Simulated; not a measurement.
# The gap of GaCuSe2 (I-42d): a ladder of methods and an error budget

Wanted: the gap of GaCuSe2 (I-42d) by functionals, hybrids and G0W0, carried to the basis limit, with what remains uncertain.

Method: density functionals, hybrids, G0W0, plane waves, PAW.

**The experiments to reproduce.**

- Gap 1.7 eV: thermal gap from Hall coefficient in intrinsic region, perpendicular to c; temperature-dependent Hall effect; bulk crystal (n-type Bridgman-grown single crystal) (“Growth and anisotropy of transport properties of CuGaSe2 single crystals”, 2018, pmc:6251020).

- Gap 1.72 eV: thermal gap from intrinsic conductivity perpendicular to c, 380-530 K; temperature-dependent electrical conductivity; bulk crystal (n-type Bridgman-grown single crystal) (“Growth and anisotropy of transport properties of CuGaSe2 single crystals”, 2018, pmc:6251020).

Most raw output is cut from this account.

In doubt: one-shot GW on d or f shells is unsure (steps 10, 11), so the values of those runs are not to be relied on.

## Step 1: The starting structure

It takes space group I-42d (No. 122, tetragonal). Conventional cell: a = 5.619 Å, b = 5.619 Å, c = 11.026 Å, α = 90.00°, β = 90.00°, γ = 90.00°. Nearest to Ga lie 4 Se at 2.42 Å. Nearest to Cu lie 4 Se at 2.42 Å. Nearest to Se lie 2 Ga at 2.42 Å and 2 Cu at 2.42 Å. Farther neighbours and most contacts between anions are not listed.

The cell and positions come from the Crystallography Open Database and are kept as given unless a step says otherwise.

## Step 2: PBE bands

The cheap functional maps the bands first; the places of the edges decide which points the dearer methods must see.

This step: DFT, PBE, plane waves, PAW; PAW set soft_1.

input.yaml

```yaml
crystal:
  lattice:
    - [-2.80955, 2.80955, 5.513]
    - [2.80955, -2.80955, 5.513]
    - [2.80955, 2.80955, -5.513]
  atoms:
    - { symbol: Ga, position: [0.5, 0.5, 0.0] }
    - { symbol: Ga, position: [0.25, 0.75, 0.5] }
    - { symbol: Cu, position: [0.0, 0.0, 0.0] }
    - { symbol: Cu, position: [0.75, 0.25, 0.5] }
    - { symbol: Se, position: [0.375, 0.37562, 0.50062] }
    - { symbol: Se, position: [0.62438, 0.125, 0.99938] }
    - { symbol: Se, position: [0.875, 0.87438, 0.49938] }
    - { symbol: Se, position: [0.12562, 0.625, 0.00062] }
kpoints:
  mp_grid: { grid: [6, 6, 6] }
  band_path:
    path:
      - [[0.0, 0.0, 0.0], [0.0, 0.0, 0.5], [0.25, 0.25, 0.25], [0.0, 0.5, 0.0], [0.0, 0.0, 0.0], [0.5, 0.5, -0.5], [0.31492883, 0.68507117, -0.31492883]]
      - [[-0.31492883, 0.31492883, 0.31492883], [0.0, 0.0, 0.0]]
      - [[0.0, 0.0, 0.5], [-0.12985765, 0.12985765, 0.5]]
      - [[0.5, 0.5, -0.12985765], [0.5, 0.5, -0.5]]
    npoints: 10
hamiltonian:
  xc: pbe
  pseudopotentials: { kind: paw, paw: { folder: soft_1 } }
scf:
  occupations: { method: fermi_dirac, width: 0.02 }
  n_extra_bands: 6
output:
  eigenvalues: true
  forces: true
  stress: true
  write_density: true
  write_potential: true
  elf: true
  volumetric_format: npy
```

Launch:

```bash
dft run input.yaml --threads 3 --pin off --max-ram 92160MiB --backend cuda --events-out ev --progress --plain --runs-dir out --devices 1 --max-vram 13GiB
```

Run time: 13 s. Hardware: 1 × NVIDIA H100 80GB HBM3 (shared by 6 runs) with 3 threads of AMD EPYC 7R13 (Zen 3), shared host; peak memory 1.1 GiB; 15 s of CPU time.

Numbers from this step:

- pressure: 2.849 GPa
- filled bands: 64
- gap: 0.2338 eV
- valence top at: Γ
- conduction bottom at: Γ
- least direct gap: 0.2338 eV

The gap is direct, at Γ.

The electronic bands at the labelled points (eV, zero at the top of the highest nominally filled band):

```
     point  band 61  band 62  band 63  band 64  band 65  band 66  band 67  band 68
         Γ    -1.53    -0.13    -0.13     0.00     0.23     1.91     2.27     3.99
   halfway    -1.29    -1.24    -0.63    -0.28     1.70     2.23     3.21     3.59
         X    -0.82    -0.82    -0.50    -0.50     1.19     1.19     3.32     3.32
   halfway    -0.83    -0.83    -0.60    -0.60     1.40     1.40     3.21     3.21
         P    -0.85    -0.85    -0.68    -0.68     1.63     1.63     3.05     3.05
   halfway    -1.12    -1.07    -0.76    -0.74     1.74     2.17     3.17     3.81
         N    -1.34    -1.22    -1.10    -0.55     2.20     2.59     3.23     4.14
   halfway    -1.43    -1.06    -0.61    -0.24     1.60     2.56     2.84     3.34
         Γ    -1.53    -0.13    -0.13     0.00     0.23     1.91     2.27     3.99
   halfway    -1.46    -0.89    -0.52    -0.52     1.64     2.01     2.44     2.84
         M    -1.23    -1.23    -0.91    -0.91     1.88     1.88     1.96     1.96
   halfway    -1.28    -1.08    -0.94    -0.78     1.85     2.13     2.20     2.46
         S    -1.41    -1.19    -0.74    -0.56     1.98     2.41     2.52     3.46
jump to S0    -1.41    -1.19    -0.74    -0.56     1.98     2.41     2.52     3.46
   halfway    -1.42    -1.09    -0.69    -0.42     1.89     2.78     3.09     3.27
         Γ    -1.53    -0.13    -0.13     0.00     0.23     1.91     2.27     3.99
 jump to X    -0.82    -0.82    -0.50    -0.50     1.19     1.19     3.32     3.32
   halfway    -0.83    -0.83    -0.56    -0.56     1.27     1.27     3.49     3.49
         R    -0.85    -0.85    -0.69    -0.69     1.47     1.47     3.84     3.84
 jump to G    -0.85    -0.85    -0.69    -0.69     1.47     1.47     3.84     3.84
   halfway    -1.00    -1.00    -0.93    -0.93     2.01     2.01     2.59     2.59
         M    -1.23    -1.23    -0.91    -0.91     1.88     1.88     1.96     1.96
```

Electrostatic potential energy in the ac plane of the conventional cell at fractional y = 0.000, with atoms of Ga and Cu within 0.2 Å of it. With pseudopotentials it is smooth inside the atoms' cores, unlike the true potential.

Values in eV, 24 rows by 16 columns, each cell a mean:
```
-42 -34  -7   8  11  12  12  12  12  12  12  12  10   3 -23 -40
-14  -5   6  10  11  12  12  12  12  12  12  11  11   9   1 -11
  9  10  10  10  11  11  11  11  11  11  11  11  11  10  10   9
 12  12  11  11  11  10   9   6   5   8  10  10  11  11  12  12
 12  12  12  12  10   7  -7 -26 -29 -17   2   9  11  12  12  12
 13  12  12  12  10   2 -28 -42 -42 -39 -11   8  11  12  12  12
 12  12  12  12  10   3 -23 -40 -41 -35  -7   8  11  12  12  12
 12  12  12  11  11   9   1 -11 -15  -5   6  10  11  11  12  12
 10  10  10  10  10  10  10   9   9  10  10  10  10  10  10  10
  2   4   7   9  10  11  11  12  12  12  11  10  10   8   6   3
 11   3   1   7  10  11  12  12  12  12  12  11   9   4   0   8
 22  19   0   5  10  11  12  12  12  12  12  11   8   0  10  22
 22  15  -1   5  10  11  12  12  12  12  12  11   8   1   6  20
  3   0   3   8  10  11  12  12  12  12  11  11   9   6   0   1
  6   7   9   9  10  10  10  10  10  10  10  10  10   9   8   7
 11  11  11  10  10   9   6   3   2   4   8   9  10  10  11  11
 12  12  12  11   9   4  -1   8  11   3   0   7  10  11  12  12
 12  12  12  11   8   0  10  22  22  19   0   5  10  11  12  12
 12  12  12  11   8   1   6  20  21  15  -1   5  10  11  12  12
 12  12  11  11   9   6   0   1   2   0   3   8  10  11  12  12
 11  11  11  10  10   9   8   7   7   8   9  10  10  11  11  11
  5   7   9  10  11  11  11  11  11  11  11  11  10  10   8   6
-29 -16   2  10  11  12  12  12  12  12  12  12  11   7  -7 -25
-42 -39 -11   8  11  12  12  12  12  12  12  12  10   2 -28 -42
```
Columns run along a (5.6 Å; values clipped at the 3rd and 97th percentile), rows up along c (11.0 Å), edges of the conventional cell, whose origin can differ from the input's. Atoms in or near the plane, at fractional coordinates: Ga at (0.00, 0.50), Ga at (0.50, 0.25), Cu at (0.00, 0.00), Cu at (0.50, 0.75).

Valence density in the ac plane of the conventional cell at fractional y = 0.000, with atoms of Ga and Cu within 0.2 Å of it. It is the smooth field of the valence electrons, not physical close to the nuclei.

Ten steps, logarithmic in the rise over the least value, from '0' (0 e/Å³) to '9' (48 e/Å³), each cell a mean:
```
8520000000000137
3200000000000012
0000000000000000
0000000000000000
0000002453100000
0000014896200000
0000013785200000
0000001232000000
0000000000000000
0000000000000000
4210000000000013
9510000000000137
7410000000000126
2100000000000012
0000000000000000
0000000000000000
0000001342100000
0000013785100000
0000012674100000
0000001221000000
0000000000000000
1000000000000000
5310000000000024
9620000000000148
```
Columns run along a (5.6 Å), rows up along c (11.0 Å), edges of the conventional cell, whose origin can differ from the input's. Atoms in or near the plane, at fractional coordinates: Ga at (0.00, 0.50), Ga at (0.50, 0.25), Cu at (0.00, 0.00), Cu at (0.50, 0.75).

## Step 3: LDA

Another semilocal functional, at almost no cost, to see the spread among them.

This step: DFT, LDA, plane waves, PAW; PAW set soft_1.

input.yaml

```yaml
crystal:
  lattice:
    - [-2.80955, 2.80955, 5.513]
    - [2.80955, -2.80955, 5.513]
    - [2.80955, 2.80955, -5.513]
  atoms:
    - { symbol: Ga, position: [0.5, 0.5, 0.0] }
    - { symbol: Ga, position: [0.25, 0.75, 0.5] }
    - { symbol: Cu, position: [0.0, 0.0, 0.0] }
    - { symbol: Cu, position: [0.75, 0.25, 0.5] }
    - { symbol: Se, position: [0.375, 0.37562, 0.50062] }
    - { symbol: Se, position: [0.62438, 0.125, 0.99938] }
    - { symbol: Se, position: [0.875, 0.87438, 0.49938] }
    - { symbol: Se, position: [0.12562, 0.625, 0.00062] }
kpoints:
  mp_grid: { grid: [6, 6, 6] }
  band_path:
    path:
      - [0.0, 0.0, 0.0]
      - [0.0, 0.0, 0.5]
      - [0.25, 0.25, 0.25]
      - [0.0, 0.5, 0.0]
      - [0.5, 0.5, -0.5]
      - [0.31492883, 0.68507117, -0.31492883]
      - [-0.31492883, 0.31492883, 0.31492883]
      - [-0.12985765, 0.12985765, 0.5]
    npoints: 1
hamiltonian:
  xc: lda
  pseudopotentials: { kind: paw, paw: { folder: soft_1 }, xc_functional: pbe }
scf:
  occupations: { method: fixed }
  n_extra_bands: 6
output:
  eigenvalues: true
  forces: true
  stress: true
```

It took 13 s on 1 × NVIDIA H100 80GB HBM3 (shared by 6 runs) with 3 threads; peak memory 0.98 GiB.

This step gave:

```yaml
pressure: -2.983 GPa
gap: 0.07925 eV
valence_top_at: Γ
conduction_bottom_at: Γ
least_direct_gap: 0.07925 eV
```

The gap stands −0.15 eV against PBE.

## Step 4: PBEsol

This step: DFT, PBEsol, plane waves, PAW; PAW set soft_1.

Changes to input.yaml since step 3:

```diff
@@ -28,3 +28,3 @@
 hamiltonian:
-  xc: lda
+  xc: pbesol
   pseudopotentials: { kind: paw, paw: { folder: soft_1 }, xc_functional: pbe }
@@ -37 +37,5 @@
   stress: true
+  write_density: true
+  write_potential: true
+  elf: true
+  volumetric_format: npy
```

It took 12 s on 1 × NVIDIA H100 80GB HBM3 (shared by 6 runs) with 3 threads; peak memory 1.1 GiB.

Numbers from this step:

```yaml
pressure: -0.6754 GPa
gap: 0.1599 eV
valence_top_at: Γ
conduction_bottom_at: Γ
least_direct_gap: 0.1599 eV
```

The gap stands −0.07 eV against PBE.

## Step 5: PBE+SOC

Spin-orbit coupling can split or shift the edges; a non-collinear run measures by how much.

This step: DFT, PBE with spin-orbit coupling, plane waves, PAW; PAW set soft_1.

Changes to input.yaml since step 4:

```diff
@@ -28,7 +28,10 @@
 hamiltonian:
-  xc: pbesol
-  pseudopotentials: { kind: paw, paw: { folder: soft_1 }, xc_functional: pbe }
+  xc: pbe
+  pseudopotentials: { kind: paw_fr, paw: { folder: soft_1 } }
 scf:
-  occupations: { method: fixed }
-  n_extra_bands: 6
+  occupations: { method: fermi_dirac, width: 0.02 }
+  n_extra_bands: 12
+magnetization:
+  noncollinear: true
+  spin_orbit: true
 output:
@@ -37,5 +40 @@
   stress: true
-  write_density: true
-  write_potential: true
-  elf: true
-  volumetric_format: npy
```

The job ended after 13 s (1 × NVIDIA H100 80GB HBM3 (shared by 6 runs) with 3 threads; peak memory 1.2 GiB).

This step gave:

```yaml
pressure: 2.859 GPa
gap: 0.2018 eV
valence_top_at: Γ
conduction_bottom_at: Γ
least_direct_gap: 0.2018 eV
```

The gap stands −0.03 eV against PBE.

## Step 6: r2SCAN

r2SCAN sits between gradient functionals and hybrids in what it does to gaps, at little more than semilocal cost.

This step: DFT, r2SCAN, plane waves, PAW; PAW set soft_1.

Changes to input.yaml since step 5:

```diff
@@ -28,10 +28,7 @@
 hamiltonian:
-  xc: pbe
-  pseudopotentials: { kind: paw_fr, paw: { folder: soft_1 } }
+  xc: r2scan
+  pseudopotentials: { kind: paw, paw: { folder: soft_1 } }
 scf:
-  occupations: { method: fermi_dirac, width: 0.02 }
-  n_extra_bands: 12
-magnetization:
-  noncollinear: true
-  spin_orbit: true
+  occupations: { method: fixed }
+  n_extra_bands: 6
 output:
```

Run time: 15 s. Hardware: 1 × NVIDIA H100 80GB HBM3 (shared by 6 runs) with 3 threads; peak memory 1.3 GiB; 15 s of CPU time.

Numbers from this step:

```yaml
pressure: 0.3141 GPa
gap: 0.6336 eV
valence_top_at: Γ
conduction_bottom_at: Γ
least_direct_gap: 0.6336 eV
```

The gap stands +0.40 eV against PBE.

## Step 7: HSE06

HSE06 mixes in a quarter of exact exchange at short range. Exchange couples all pairs of k points, which makes a full band path dear, so levels are read on the mesh and at chosen points.

This step: DFT, HSE06, plane waves, PAW; PAW set soft_1.

Changes to input.yaml since step 6:

```diff
@@ -15,3 +15,3 @@
 kpoints:
-  mp_grid: { grid: [6, 6, 6] }
+  mp_grid: { grid: [4, 4, 4] }
   band_path:
@@ -28,3 +28,3 @@
 hamiltonian:
-  xc: r2scan
+  xc: hse06
   pseudopotentials: { kind: paw, paw: { folder: soft_1 } }
@@ -35,3 +35 @@
   eigenvalues: true
-  forces: true
-  stress: true
```

Run time: 50 s. Hardware: 1 × NVIDIA H100 80GB HBM3 (shared by 6 runs) with 3 threads; peak memory 1.8 GiB.

This step gave:

- gap: 1.430 eV
- valence top at: Γ
- conduction bottom at: Γ
- least direct gap: 1.430 eV

The gap stands +1.20 eV against PBE.

## Step 8: PBE0

PBE0 differs from HSE06 by long-range exchange, so the pair shows what that tail is worth.

This step: DFT, PBE0, plane waves, PAW; PAW set soft_1.

Changes to input.yaml since step 7:

```diff
@@ -28,3 +28,3 @@
 hamiltonian:
-  xc: hse06
+  xc: pbe0
   pseudopotentials: { kind: paw, paw: { folder: soft_1 } }
```

Wall time 80 s (1 × NVIDIA H100 80GB HBM3 (shared by 6 runs) with 3 threads); peak memory 1.9 GiB; 2.5 min of CPU time.

Numbers from this step:

```
gap                  : 2.050 eV
valence top at       : Γ
conduction bottom at : Γ
least direct gap     : 2.050 eV
```

The gap stands +1.82 eV against PBE.

## Step 9: Dielectric tensor

The response to a uniform field gives ε∞, a yardstick for the screening that GW builds on its mesh.

This step: dielectric response by perturbation theory, PBE, plane waves, PAW; PAW set soft_1.

input.yaml

```yaml
crystal:
  lattice:
    - [-2.80955, 2.80955, 5.513]
    - [2.80955, -2.80955, 5.513]
    - [2.80955, 2.80955, -5.513]
  atoms:
    - { symbol: Ga, position: [0.5, 0.5, 0.0] }
    - { symbol: Ga, position: [0.25, 0.75, 0.5] }
    - { symbol: Cu, position: [0.0, 0.0, 0.0] }
    - { symbol: Cu, position: [0.75, 0.25, 0.5] }
    - { symbol: Se, position: [0.375, 0.37562, 0.50062] }
    - { symbol: Se, position: [0.62438, 0.125, 0.99938] }
    - { symbol: Se, position: [0.875, 0.87438, 0.49938] }
    - { symbol: Se, position: [0.12562, 0.625, 0.00062] }
kpoints:
  mp_grid: { grid: [6, 6, 6] }
hamiltonian:
  xc: pbe
  pseudopotentials: { kind: paw, paw: { folder: soft_1 } }
scf:
  occupations: { method: fixed }
dielectric: {}
```

The job ended after 4.2 min (1 × NVIDIA H100 80GB HBM3 (shared by 6 runs) with 3 threads; peak memory 15 GiB).

Numbers from this step:

```
stated error of ε∞ : 7.3
```

One over ε∞ averages 0.09, well under the quarter of exact exchange in PBE0, which by this rule of thumb may open the gap too far, though a start with so narrow a gap overstates ε∞.

High-frequency dielectric tensor:

```
11.25  0.00  0.00
 0.00 11.25  0.00
 0.00  0.00 11.03
```

## Step 10: G0W0, 4×4×4 mesh, 156 empty bands, screening to 54 eV, PAW set soft_1 files

G0W0 replaces the xc potential by the self-energy, built once from these orbitals. Only a window of levels is corrected, while the sums run over the empty bands that the input names. This step takes PAW set soft_1 files.

This step: G0W0 on PBE, plane waves, PAW; PAW set soft_1.

Changes to input.yaml since step 9:

```diff
@@ -15,3 +15,3 @@
 kpoints:
-  mp_grid: { grid: [6, 6, 6] }
+  mp_grid: { grid: [4, 4, 4] }
 hamiltonian:
@@ -21,2 +21,7 @@
   occupations: { method: fixed }
-dielectric: {}
+gw:
+  n_empty_bands: 156
+  ecut_chi: 54
+  qp_bands: [v2, c2]
+  qp_kpoints: band_edges
+  screening: { model: contour_deformation }
```

It took 36 s on 1 × NVIDIA H100 80GB HBM3 (shared by 6 runs) with 3 threads; peak memory 1.4 GiB; 53 s of CPU time.

Numbers from this step:

```yaml
bands_summed: 220
rpa_eps_infinity_on_this_mesh_eigenvalues: 45.90, 45.90, 137.4
plane_waves_in_the_screening_matrix: 147
g0w0_gap_on_the_mesh: 1.066 eV
k_of_the_valence_top: 0, 0, 0
k_of_the_conduction_bottom: 0, 0, 0
starting_gap_on_the_mesh: 0.2316 eV
least_direct_g0w0_gap_on_the_computed_points: 1.066 eV
```

The gap on the mesh goes from 0.23 eV to 1.07 eV, a correction of +0.83 eV. The program marks an edge row as in doubt. Between the two edge states, bare exchange in place of the xc potential would open the gap by 8.64 eV, and correlation takes back 7.80 eV.

## Step 11: G0W0, 4×4×4 mesh, 443 empty bands, screening to 108 eV, PAW set soft_1 files

Another rung: the empty bands reach about as high as the screening cutoff, so the two stay in balance.

Changes to input.yaml since step 10:

```diff
@@ -22,4 +22,4 @@
 gw:
-  n_empty_bands: 156
-  ecut_chi: 54
+  n_empty_bands: 443
+  ecut_chi: 108
   qp_bands: [v2, c2]
```

Wall time 51 s (1 × NVIDIA H100 80GB HBM3 (shared by 6 runs) with 3 threads); peak memory 2.2 GiB; 74 s of CPU time.

This step gave:

```yaml
bands_summed: 507
rpa_eps_infinity_on_this_mesh_eigenvalues: 45.69, 45.69, 136.1
plane_waves_in_the_screening_matrix: 445
g0w0_gap_on_the_mesh: 0.7720 eV
k_of_the_valence_top: 0, 0, 0
k_of_the_conduction_bottom: 0, 0, 0
starting_gap_on_the_mesh: 0.2316 eV
least_direct_g0w0_gap_on_the_computed_points: 0.7720 eV
```

Against the run with 4×4×4 mesh, 156 empty bands, screening to 54 eV, PAW set soft_1 files, the gap moves by −0.29 eV.

(Part 1 of 2 ends here.)

[Paths, hosts, dates, memory and timing lines, banners, echoed tables and standing remarks are left out of the program output.]

[Logs are printed without paths, hosts, clocks, repeated set-up lines and the standing remarks that a program may print on its own settings, such as how far it seeks lower states.]

[Runs of the session that timed out or met a known fault of the program may be left out.]

[Cells called generated may have been cut or substituted from an entry of the Crystallography Open Database or the Materials Project.]

[Hosts, paths, dates, database ids (printed as entryN), source tags and the programs' standing remarks are cut or masked in the printed files.]
